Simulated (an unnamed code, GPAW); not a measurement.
# SiI2 (model structure): what the settings do to the optical spectrum

Settings are changed, step by step, from a base run on SiI2 (model structure). The cell was made here by substitution or stacking, whether or not such a phase is known. The cell is first relaxed with the unnamed code.

Method: DFT, revPBE, plane-wave PAW (GPAW data sets), scalar-relativistic, RPA, optical limit, in GPAW 26.7.0.

This is a report of a sequence of runs, with most program output left out.

**1. Starting point**

The cell holds 3 atoms: 2 I and 1 Si. Its edges and angles: a = 4.046 Å, b = 4.046 Å, c = 30.452 Å, α = 90.0°, β = 90.0°, γ = 120.0°. All Ge replaced by Si in a single layer of GeI2. Vacuum lies along c. The height across the vacuum is the one that the program set for its solve, not the one typed.

**2. Relaxation**

The structure was built or cut out here, so it is relaxed before any spectrum is computed.

This step: DFT, revPBE, plane-wave PAW, default files, scalar-relativistic, relaxation (unnamed code).

input.yaml reads:

```yaml
crystal:
  lattice:
    - [4.0459472387, 0.0, 0.0]
    - [-2.0229736194, 3.5038930911, 0.0]
    - [0.0, 0.0, 19.395]
  atoms:
    - { symbol: I, position: [0.0, 0.0, 0.58574132] }
    - { symbol: I, position: [0.6666666667, 0.3333333333, 0.41425868] }
    - { symbol: Si, position: [0.3333333333, 0.6666666667, 0.5] }
  periodic: [true, true, false]
kpoints:
  mp_grid: { grid: [6, 6, 1] }
scf:
  occupations: { method: fermi_dirac, width: 0.05 }
hamiltonian:
  xc: revpbe
output:
  forces: true
  stress: true
  write_density: true
  write_potential: true
  elf: true
  volumetric_format: npy
relax:
  f_tol: 0.02
  max_steps: 50
  cell: {}
```

Launch:

```sh
dft run input.yaml --threads 1 --pin off --max-ram 4096MiB --backend cpu --events-out ev --progress --plain --runs-dir out
```

Elapsed: 24 s, on 1 thread of Arm Neoverse V2, shared host; peak memory 0.58 GiB.

With the open boundary the program solves in a cell lengthened to 30.5 Å along the normal; volumes below are of that cell.

Relaxation path:

```
step  energy less that of the first step (eV)  largest force component (eV/Å)  volume (Å³)
   1                                   0.0000                          0.5805       431.70
   2                                  -0.1212                          0.2132       450.84
   3                                  -0.1574                          0.0585       466.46
   4                                  -0.1647                          0.0055       478.38
   5                                  -0.1649                          0.0020       480.16
  6*                                  -0.1658                          0.0021       480.16
```

Relaxation steps marked * repeat the geometry before them on a plane-wave basis chosen anew for their cell, so energy and pressure can jump there.

The run keeps the 12 symmetry operations that it works with, so distortions that break them were not tested.

```
cell as run  before  after  change
      a (Å)   4.046  4.267  +5.5 %
      b (Å)   4.046  4.267  +5.5 %
```

The atoms that moved most (Å, along periodic axes as changes of fractional coordinates times the final cell, across vacuum about the mean position):

```
atom     dx     dy      dz  length
  I1  0.000  0.000   0.036   0.036
  I2  0.000  0.000  -0.036   0.036
```

The relaxed structure:

```cif
data_structure
_symmetry_space_group_name_H-M 'P 1'
_symmetry_Int_Tables_number 1
_cell_length_a 4.2670
_cell_length_b 4.2670
_cell_length_c 30.4518
_cell_angle_alpha 90.000
_cell_angle_beta 90.000
_cell_angle_gamma 120.000
_cell_volume 480.16
loop_
_atom_site_label
_atom_site_type_symbol
_atom_site_fract_x
_atom_site_fract_y
_atom_site_fract_z
_atom_site_occupancy
I1 I 0.00000 0.00000 0.37426 1
I2 I 0.66667 0.33333 0.26265 1
Si3 Si 0.33333 0.66667 0.31845 1
```

The relaxation ends with a largest force component of 0.0021 eV/Å.

**3. Ground state**

The self-consistent density comes first; it also tells whether there is a gap, which decides the occupations and the need for a Drude term.

This step: DFT, revPBE, plane-wave PAW (GPAW data sets), scalar-relativistic, ground state (GPAW 26.7.0).

The cell differs from the one that the last finished run ended in (c 30.452 → 19.395 Å).

gs.py reads:

```python
from ase import Atoms
from ase.dft.bandgap import bandgap
from gpaw import GPAW, PW, FermiDirac

atoms = Atoms(['I', 'I', 'Si'],
              cell=[[4.266980166050, 0.000000000029, 0.000000000000],
                    [-2.133490083050, 3.695313221229, 0.000000000000],
                    [0.000000000000, 0.000000000000, 19.395000000000]],
              scaled_positions=[[0.000000000000, 0.000000000000, 0.587613554200],
                                [0.666666666667, 0.333333333333, 0.412386445800],
                                [0.333333333333, 0.666666666667, 0.500000000000]],
              pbc=[True, True, False])
atoms.calc = GPAW(mode=PW(400), xc='revPBE', kpts={'size': (6, 6, 1), 'gamma': True},
                  occupations=FermiDirac(0.05), maxiter=150, txt='gs.txt')
print('energy (eV)', atoms.get_potential_energy())
print('Fermi level (eV)', atoms.calc.get_fermi_level())
print('valence electrons', atoms.calc.get_number_of_electrons())
print('gap (eV)', bandgap(atoms.calc, output=None)[0])
print('direct gap (eV)', bandgap(atoms.calc, direct=True, output=None)[0])
atoms.calc.write('gs.gpw')
```

Launch:

```sh
OMP_NUM_THREADS=1 python gs.py
```

Numbers from this step:

```
energy                 : -7.871 eV
Fermi energy           : -1.579 eV
gap on the k-mesh      : 1.754 eV
direct gap on the mesh : 2.191 eV
electrons              : 18
```

There is a gap, 1.75 eV on this mesh (points off the mesh can give less), so no carriers' term is needed.

**4. Bands for the response**

At the fixed density, many empty bands are solved on the mesh of the response, since the spectrum sums over them.

This step: DFT, revPBE, plane-wave PAW (GPAW data sets), scalar-relativistic, bands at fixed density (GPAW 26.7.0).

nscf.py reads:

```python
from ase.dft.bandgap import bandgap
from gpaw import GPAW, FermiDirac

calc = GPAW('gs.gpw').fixed_density(kpts={'size': (18, 18, 1), 'gamma': True}, nbands=60, convergence={'bands': 54},
                                    occupations=FermiDirac(0.001), txt='nscf.txt')
print('gap (eV)', bandgap(calc, output=None)[0])
print('direct gap (eV)', bandgap(calc, direct=True, output=None)[0])
print('top band over the Fermi level (eV)', min(calc.get_eigenvalues(kpt=k)[53] for k in range(len(calc.get_ibz_k_points()))) - calc.get_fermi_level())
calc.write('full.gpw', mode='all')
```

Launch:

```sh
OMP_NUM_THREADS=1 python nscf.py
```

Read-outs, printed or worked out from the files:

| Quantity | Value |
| --- | --- |
| gap on the k-mesh | 1.714 eV |
| direct gap on the mesh | 2.184 eV |

**5. Dielectric function, RPA**

Local fields let the induced charge screen the field inside the cell, which as a rule lowers ε, most along directions where the density is uneven.

This step: DFT, revPBE, plane-wave PAW (GPAW data sets), scalar-relativistic, RPA, optical limit (GPAW 26.7.0).

df.py reads:

```python
from gpaw.response.df import DielectricFunction

df = DielectricFunction('full.gpw', frequencies={'type': 'nonlinear', 'domega0': 0.03, 'omega2': 8},
                        ecut=30,
                        eta=0.1,
                        nbands=54,
                        truncation='2D',
                        txt='df.txt')
for direction in ['x', 'z']:
    df.get_polarizability(xc='RPA', direction=direction, filename=f'df_{direction}.csv')
```

Launch:

```sh
OMP_NUM_THREADS=1 python df.py
```

Read-outs, printed or worked out from the files:

- static polarisability along x: 4.080 Å
- strongest absorbance peak: 4.008 eV
- peak absorbance: 16.97 %

The absorbance of the free sheet, E ∥ x has structure finer than the step of the table below, so its rows give means over 0.5 eV, whole bins alone (the curve runs from 0 to 16.0 eV). Peaks (eV: height): 4.02: 16.9, 5.22: 12.6, 8.15: 8.45.

Values under the direct gap are tails of Lorentzian lines. The absorbance of the free sheet, E ∥ x by photon energy; means over each step:

```
photon energy (eV)  absorbance of the free sheet, E ∥ x (%)
               0.5                                   0.0121
               1.0                                   0.0551
               1.5                                    0.185
               2.0                                     1.18
               2.5                                     6.16
               3.0                                     11.0
               3.5                                     15.0
               4.0                                     15.6
               4.5                                     11.0
               5.0                                     10.9
               5.5                                     7.37
               6.0                                     3.25
               6.5                                     2.74
               7.0                                     3.16
               7.5                                     6.07
               8.0                                     7.73
               8.5                                     7.38
               9.0                                     5.90
               9.5                                     5.28
              10.0                                     5.93
              10.5                                     6.27
              11.0                                     5.81
              11.5                                     5.11
              12.0                                     4.31
              12.5                                     4.10
              13.0                                     3.47
              13.5                                     3.24
              14.0                                     3.20
              14.5                                     2.72
              15.0                                     2.48
              15.5                                     2.86
```

**6. Scissors of 2 eV**

A scissors shift moves all empty bands up rigidly, as a cheap stand-in for the quasiparticle correction.

df.py: that of step 5 with these lines changed.

```diff
@@ -7,4 +7,5 @@
                         truncation='2D',
+                        eshift=2,
                         txt='df.txt')
-for direction in ['x', 'z']:
+for direction in ['x']:
     df.get_polarizability(xc='RPA', direction=direction, filename=f'df_{direction}.csv')
```

Launch:

```sh
OMP_NUM_THREADS=1 python df.py
```

This step gave:

```
static polarisability along x : 2.744 Å
strongest absorbance peak     : 6.001 eV
peak absorbance               : 23.47 %
```

The absorbance of the free sheet has structure finer than the step of the table below, so its rows give means over 0.5 eV, whole bins alone (the curve runs from 0 to 16.0 eV). Peaks (eV: height): base run 4.02: 16.9, 5.22: 12.6, 8.15: 8.45; scissors of 2 eV 6.02: 23.4, 7.21: 16.8, 10.17: 10.5.

The runs together. Table of absorbance of the free sheet by photon energy; means over each step:

```
photon energy (eV)  base run (%)  scissors of 2 eV (%)
               0.5        0.0121               0.00278
               1.0        0.0551                0.0110
               1.5         0.185                0.0270
               2.0          1.18                0.0552
               2.5          6.16                 0.106
               3.0          11.0                 0.207
               3.5          15.0                 0.467
               4.0          15.6                  2.31
               4.5          11.0                  10.5
               5.0          10.9                  17.1
               5.5          7.37                  21.8
               6.0          3.25                  21.8
               6.5          2.74                  15.3
               7.0          3.16                  14.8
               7.5          6.07                  9.93
               8.0          7.73                  4.36
               8.5          7.38                  3.61
               9.0          5.90                  4.07
               9.5          5.28                  7.64
              10.0          5.93                  9.60
              10.5          6.27                  9.12
              11.0          5.81                  7.28
              11.5          5.11                  6.45
              12.0          4.31                  7.18
              12.5          4.10                  7.55
              13.0          3.47                  7.03
              13.5          3.24                  6.14
              14.0          3.20                  5.17
              14.5          2.72                  4.88
              15.0          2.48                  4.12
              15.5          2.86                  3.83
```

The static polarisability goes from 4.08 to 2.74 Å and the strongest peak goes from 4.01 to 6.00 eV.

**7. Fewer bands**

How many empty bands does the window need?

df.py: that of step 6 with these lines changed.

```diff
@@ -5,5 +5,4 @@
                         eta=0.1,
-                        nbands=54,
+                        nbands=24,
                         truncation='2D',
-                        eshift=2,
                         txt='df.txt')
```

Launch:

```sh
OMP_NUM_THREADS=1 python df.py
```

This step gave:

```
static polarisability along x : 4.044 Å
strongest absorbance peak     : 4.011 eV
peak absorbance               : 17.14 %
```

The runs together. Absorbance of the free sheet against photon energy; read off at these points:

```
photon energy (eV)  base run (%)  fewer bands (%)
              0.00             0                0
              0.50        0.0109           0.0108
              1.00        0.0522           0.0516
              1.50         0.171            0.169
              2.00         0.823            0.804
              2.50          6.27             6.10
              3.00          10.6             10.4
              3.43          15.6             15.6
              3.50          15.3             15.3
              4.00          16.9             17.1
              4.50          11.2             11.2
              5.00          10.6             10.7
              5.22          12.6             13.2
              5.50          6.52             7.11
              6.00          3.33             3.47
              6.50          2.84             2.91
              7.00          2.92                -
              7.50          6.32                -
              8.00          7.51                -
              8.15          8.45                -
              8.50          6.97                -
              9.00          5.69                -
              9.50          5.12                -
             10.00          5.86                -
             10.24          6.73                -
             10.50          6.05                -
             11.00          5.76                -
             11.50          5.25                -
             12.00          4.25                -
             12.50          4.25                -
             13.00          3.42                -
             13.50          3.10                -
             14.00          3.23                -
             14.50          2.76                -
             15.00          2.46                -
             15.50          2.65                -
             16.00          4.24                -
```

The static polarisability goes from 4.08 to 4.04 Å and the strongest peak stays at 4.01 eV.

**8. Broadening, 0.5 eV**

Only the lines' width or shape changes, not the transitions.

df.py: that of step 7 with these lines changed.

```diff
@@ -4,4 +4,4 @@
                         ecut=30,
-                        eta=0.1,
-                        nbands=24,
+                        eta=0.5,
+                        nbands=54,
                         truncation='2D',
```

Launch:

```sh
OMP_NUM_THREADS=1 python df.py
```

Read-outs, printed or worked out from the files:

```
static polarisability along x : 4.004 Å
strongest absorbance peak     : 3.902 eV
peak absorbance               : 12.30 %
```

(Part 1 of 2 ends here.)

[Machine, clock and banner lines and Python warnings are left out of the logs.]

[Logs are printed without paths, hosts, clocks, repeated set-up lines and the standing remarks that a program may print on its own settings, such as how far it seeks lower states.]

[Hosts, paths, dates, database ids (printed as entryN), source tags and the programs' standing remarks are cut or masked in the printed files.]
